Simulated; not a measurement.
# SnO2 (P4_2/mnm): H_O, q = 0, part 2 of 2

Wanted: the geometry of H_O at charge 0 in SnO2 (P4_2/mnm), and the states that it brings. We take a cell of 72 host atoms with 1 O taken out and 1 H put in.

Plane-wave PAW DFT, r2SCAN; relaxation and single points of a defect supercell.

So far: The structure; Relaxing the atoms, r2SCAN.

## Step 2: Relaxing the atoms, r2SCAN (continued)

Level of this step: plane-wave PAW DFT, r2SCAN; relaxation of all atoms of a defect supercell; PAW set soft_1.

Step by step:

```csv
step,energy less that of the first step (eV),largest force component (eV/Å)
1,0.0000,2.3352
2,-1.6471,0.6370
3,-1.9682,0.1489
4,-1.9669,0.1771
5,-1.9818,0.0367
6,-1.9827,0.0078
```

Relaxation step 4 was tried and not accepted.

The atoms that moved most (Å, from the sites as typed, ahead of the random displacement, the mean shift of all atoms taken out):

```csv
atom,dx,dy,dz,length
Sn25,-0.061,0.061,0.000,0.087
Sn68,0.036,-0.037,0.041,0.066
Sn62,0.036,-0.035,-0.040,0.065
O36,0.034,-0.045,-0.028,0.064
O29,0.045,-0.034,0.028,0.063
O35,0.044,-0.033,-0.030,0.063
O30,0.033,-0.044,0.030,0.063
O71,-0.042,0.010,-0.022,0.049
```

The largest force component ends at 0.0078 eV/Å, within the tolerance of 0.02 eV/Å. The energy fell by 1.98 eV, counted from the randomly displaced start.

Neighbours of H28 at the end:

```csv
atom,distance (Å)
Sn62,2.117
Sn68,2.121
Sn25,2.161
O45,2.557
O12,2.863
O71,2.865
O29,2.868
O30,2.868
O35,2.869
O36,2.869
O65,2.870
O18,2.871
```

## Step 3: Single point

The relaxed structure is kept and the sampling changed to a 2×2×2 shifted mesh. This run also reports how far each state near the gap is spread, and the spin density at the nuclei.

The sampling is now a 2×2×2 shifted mesh.

File q0_M1.point/input.yaml:

```yaml
crystal:
  checkpoint: "../q0_M1.relax.run"
  host: checkpoint
basis:
  ecutwfc: 500
  xc_grid: 2
hamiltonian:
  xc: r2scan
  pseudopotentials: { kind: paw, paw: { folder: soft_1 } }
kpoints:
  mp_grid: { grid: [2, 2, 2], shift: [0.5, 0.5, 0.5] }
magnetization:
  spin_polarized: true
  initial_magnetization: 1
  spin_locking: { lock_magnetization: hard }
scf:
  occupations: { method: fermi_dirac, width: 0.01 }
  max_iter: 100
output:
  forces: true
  eigenvalues: true
  charged_corrections:
    epsilon: [4.6, 4.6, 4.91]
    static_epsilon: [13.48, 13.48, 10.42]
    defect_position: [0.402971, 0.597029, 0.5]
  eigenstates: { localisation: true }
  populations: true
  efg: {}
checkpoint:
  read: "../q0_M1.relax.run"
  write: "../q0_M1.point.run"
  compress: false
  write_wavefunctions: false
  write_every: 100000
```

Run with:

```bash
$ dft run input.yaml --threads 4 --pin off --max-ram 15073MiB --backend cpu --events-out ev --progress --plain --runs-dir out
```

Numbers of over 12 decimals in the logs are rounded to 6 here.

The program printed:

```text
[...]
crystal.checkpoint: the structure is that of <dir>, a `relax` run, at its step 6: its result, under r2scan at a charge of 0 e; 72 atoms read, 0 with a starting moment; crystal.structure_sha256 for this input is
Sn: output.efg is read without spin–orbit coupling, which moves field gradients at and beside such atoms by some per cent and up to a factor of two; PAW files take it under magnetization.noncollinear and magnetization.spin_orbit
[...]
Crystal: 72 atoms, lattice volume = 869.415 Å³
Basis set: ecut = 500 eV, 22119 PW (Γ), exchange–correlation on 144×144×144 points (8 copies of the dense FFT grid, shifted against one another)
Bands: 382, of which v1, the nominal top of the filled ones, is band 310 counted from 1 (309 counted from 0)
Symmetry: 1 space group operations
[...]
k-points: 4 of 8 (time reversal used)
[...]
Stability of the state it starts from, as read at its close in the collinear treatment: not read, because the mixer in use, unlike msr1, does not test its closes by its own steps (another_mixer); its run was given moments
Starting moments: Σ|m| = 1 μB on 72 of 72 sites; this step starts from the density that it was given
[...]
SCF iter   9: F=-171675.905921 eV  HF=-171675.905921 eV  |F-HF|=1.56e-8  |Δ(HF+E_count)|=   9.42e-8  Δρ=9.86e-7 (↑9.86e-7 ↓9.31e-7)  dr2=1.97e-8  dr2_τ=2.08e-10  dr2_m=1.98e-10  M=1.000 μB ∫|m|=1.054 μB  ethr=1.62e-11  ⟨swp⟩=3.8  Hψ=8370  notcnv=0
SCF 1 converged in 9 iterations: F = -171675.905921 eV  dr2 = 1.97e-8
[...]
this state was not tested for a lower state beside it, because the mixer in use, unlike msr1, does not test its closes by its own steps (another_mixer; see scf.mixing.algorithm and scf.lower_state_search)
SCF converged after 9 iterations
Magnetization: 1.0000 μB (310.0000 up, 309.0000 down)
Absolute magnetization: 1.0363 μB (∫|ρ↑−ρ↓|, with the PAW one-centre terms)
[...]
Per-site moments (μB) at R_I (Å): [(0.00793916, 0.848122), (0.00842649, 0.847926), (0.00850117, 0.848122), [... 69 left out ...]
Free energy (F): -171675.905921 eV
[...]
Internal energy: -171675.905921 eV  (E = F + TS)
E sigma→0 (E₀):  -171675.905921 eV
Fermi energy:    11.761010 (↑ 12.148582, ↓ 10.220917) eV
[...]
--- Forces (eV/Å), atoms counted from 1 ---
  atom   1  Sn     0.00470220     0.01405116     0.00572904
  atom   2  Sn     0.00093445    -0.00082423    -0.00288332
  [... 9 atoms left out ...]
  atom  12  O     -0.02221923    -0.05093073    -0.03683519
  [... 12 atoms left out ...]
  atom  25  Sn     0.03881170    -0.03807487     0.00032904
  [... 2 atoms left out ...]
  atom  28  H     -0.02167219     0.02355050     0.00051114
  atom  29  O     -0.04396938    -0.01986345    -0.05940694
  atom  30  O      0.02242568     0.03673527    -0.08168262
  [... 4 atoms left out ...]
  atom  35  O     -0.03618447    -0.02163699     0.08331525
  atom  36  O      0.01972732     0.04438693     0.05774938
  [... 8 atoms left out ...]
  atom  45  O      0.03501919    -0.03497799    -0.00066945
  [... 16 atoms left out ...]
  atom  62  Sn    -0.00804316     0.01110552     0.03174629
  [... 5 atoms left out ...]
  atom  68  Sn    -0.01282513     0.01059371    -0.03298123
  [... 4 atoms left out ...]
  max |Σ_I F_I| component: 7.78e-4 eV/Å
--- PAW observables at the nuclei: V_zz in 10²¹ V/m², potentials from the cell's mean, atoms counted from 1 ---
  [... 22 lines on atoms farther from the defect left out ...]
  atom  12  O  V_zz =   -10.567002   η = 0.2915   by run symmetry: allowed
            electrostatic potential = -626.857056 V   contact ρ = 2155.877243 e/Å³   contact ρ_s (e/Å³): all electrons +0.413660, valence +0.408902
  [... 24 lines on atoms farther from the defect left out ...]
  atom  25  Sn V_zz =    -8.691518   η = 0.7658   by run symmetry: allowed
[...]
atom  28  H  V_zz =    -0.445066   η = 0.5277   by run symmetry: allowed
[...]
atom  29  O  V_zz =   -10.233405   η = 0.1859   by run symmetry: allowed
[...]
atom  30  O  V_zz =   -10.227023   η = 0.1919   by run symmetry: allowed
[...]
atom  35  O  V_zz =   -10.227554   η = 0.1926   by run symmetry: allowed
[...]
atom  36  O  V_zz =   -10.231587   η = 0.1859   by run symmetry: allowed
[...]
atom  45  O  V_zz =   -11.314399   η = 0.0348   by run symmetry: allowed
[...]
atom  62  Sn V_zz =   +11.108648   η = 0.0177   by run symmetry: allowed
[...]
atom  68  Sn V_zz =   +11.173717   η = 0.0165   by run symmetry: allowed
[...]
--- Band table (eV; the first three rows and the last of 8) ---
[...]
[... further k-points left out ...]
--- Löwdin populations: 72 sites ---
  site symbol       q [e]    m [muB]
     0     Sn     12.1655     0.0254
     1     Sn     12.1631     0.0274
  [... 9 atoms left out ...]
    11      O      6.8610     0.0089
  [... 12 atoms left out ...]
    24     Sn     12.2259     0.0292
  [... 2 atoms left out ...]
    27      H      1.2853     0.0128
    28      O      6.8571     0.0096
    29      O      6.8572     0.0096
  [... 4 atoms left out ...]
    34      O      6.8572     0.0096
    35      O      6.8571     0.0096
  [... 8 atoms left out ...]
    44      O      6.8512     0.0099
  [... 16 atoms left out ...]
    61     Sn     12.2293     0.0281
  [... 5 atoms left out ...]
    67     Sn     12.2289     0.0282
  [... 4 atoms left out ...]
  spilling = 0.005000 (of n_electrons = 619.000000)
```

Wall time 5.8 min (4 threads of Arm Neoverse V2, shared host); peak memory 8 GiB.

The column dr2 measures how far the density is from self-consistency, as an energy; F and HF (Harris–Foulkes) agree once it is small.

Under r2SCAN at a 2×2×2 shifted mesh the largest force component on this structure is 0.08 eV/Å.

States next to the filling edge at the first k-point, on the run's own zero (eigenstates.tsv). The participation number counts the atoms that a state is spread over, of 72; bands count from 0.

```csv
spin,band,energy (eV),occupation,participation,largest share on,share
down,303,8.270,1.00,35.1,O10,0.05
down,304,8.299,1.00,32.5,O9,0.06
down,305,8.358,1.00,29.0,O60,0.07
down,306,8.364,1.00,31.5,O42,0.06
down,307,8.384,1.00,34.6,O15,0.06
down,308,8.692,1.00,45.2,O3,0.03
down,309,11.826,0.00,68.8,Sn1,0.02
down,310,12.570,0.00,21.6,Sn25,0.14
down,311,12.828,0.00,18.3,Sn68,0.12
down,312,13.485,0.00,63.2,Sn62,0.03
down,313,13.692,0.00,63.9,Sn2,0.03
up,304,8.282,1.00,32.3,O9,0.06
up,305,8.340,1.00,29.1,O60,0.07
up,306,8.346,1.00,31.2,O42,0.06
up,307,8.366,1.00,34.9,O15,0.06
up,308,8.674,1.00,45.2,O3,0.03
up,309,11.778,1.00,68.8,Sn1,0.02
up,310,12.518,0.00,21.5,Sn25,0.14
up,311,12.778,0.00,18.2,Sn68,0.12
up,312,13.440,0.00,63.3,Sn62,0.03
up,313,13.646,0.00,63.8,Sn2,0.03
up,314,13.761,0.00,57.9,H28,0.04
```

Löwdin populations of the atoms near the centre, and their excess over far atoms of the same element, which can also hold differences between inequivalent host sites (the log counts sites from 0):

```csv
atom,distance from the centre (Å),electrons,excess
H28,0.02,1.285,-
Sn62,2.12,12.229,0.067
Sn68,2.14,12.229,0.067
Sn25,2.15,12.226,0.064
O45,2.57,6.851,-0.012
O30,2.85,6.857,-0.006
O29,2.85,6.857,-0.006
O36,2.86,6.857,-0.006
```

The atoms' spheres hold 0.59 of the 1 μB, none over 0.02 μB.

Isotropic hyperfine couplings from the contact spin densities (Fermi contact term with core polarisation, no dipolar part), the largest:

```csv
atom,isotope,distance from the centre (Å),contact spin density (e/Å³),A (MHz)
Sn2,119Sn,7.22,5.87,-1457.9
Sn67,119Sn,4.83,5.54,-1375.4
Sn1,119Sn,4.82,5.53,-1374.4
Sn38,119Sn,6.21,5.51,-1367.7
Sn20,119Sn,6.21,5.50,-1366.4
Sn13,119Sn,4.83,5.48,-1360.4
Sn55,119Sn,4.82,5.47,-1358.7
Sn14,119Sn,5.68,5.46,-1355.4
Sn8,119Sn,5.68,5.45,-1354.5
Sn31,119Sn,3.81,5.42,-1346.4
```

## Step 4: Outcome

```json
{
  "charge": "0",
  "total moment": "1.00 μB, locked in the input",
  "energy gained in the first finished relaxation of this state as set up": "1.98 eV, from the randomly displaced start",
  "largest displacement from the ideal sites": "0.09 Å",
  "neighbours of H28": "Sn 2.12, Sn 2.12, Sn 2.16, O 2.56, O 2.86, O 2.87, O 2.87, O 2.87, O 2.87, O 2.87, O 2.87, O 2.87 Å",
  "move of H28 off its site": "0.02 Å",
  "states at the filling edge": "highest filled above lowest empty"
}
```

**Reading.** At charge 0 the cell relaxes by 1.98 eV from its start (a figure that depends in part on that start) in its first finished relaxation; after the last one (r2SCAN) atoms stand up to 0.09 Å from the ideal sites. The energy fell by 1.983 eV from the randomly displaced start; against the sites as typed, Sn25 ends farthest off, by 0.09 Å, once the mean shift is taken out. Under r2SCAN at a 2×2×2 shifted mesh, the highest filled level lies above the lowest empty one, over k-points or spin channels, under a smearing of 0.01 eV. Under r2SCAN the spin or a carrier reads as spread out; as far as it is, those hyperfine couplings shrink as the cell grows and aren't those of a centre alone. What this leaves open: r2SCAN makes the gap too small and tends to spread out bound carriers; spin–orbit coupling, which can matter with heavy atoms, is left out.

[Logs are printed without paths, hosts, clocks, repeated set-up lines and the standing remarks that a program may print on its own settings, such as how far it seeks lower states.]

[Hosts, paths, dates, database ids (printed as entryN), source tags and the programs' standing remarks are cut or masked in the printed files.]

[A defect's name tells the site on which it was built; relaxed atoms can leave that site.]

[For some hosts the program warned that the k-mesh of the response run may be too coarse for force constants and the static dielectric constant; such warnings are not shown here.]
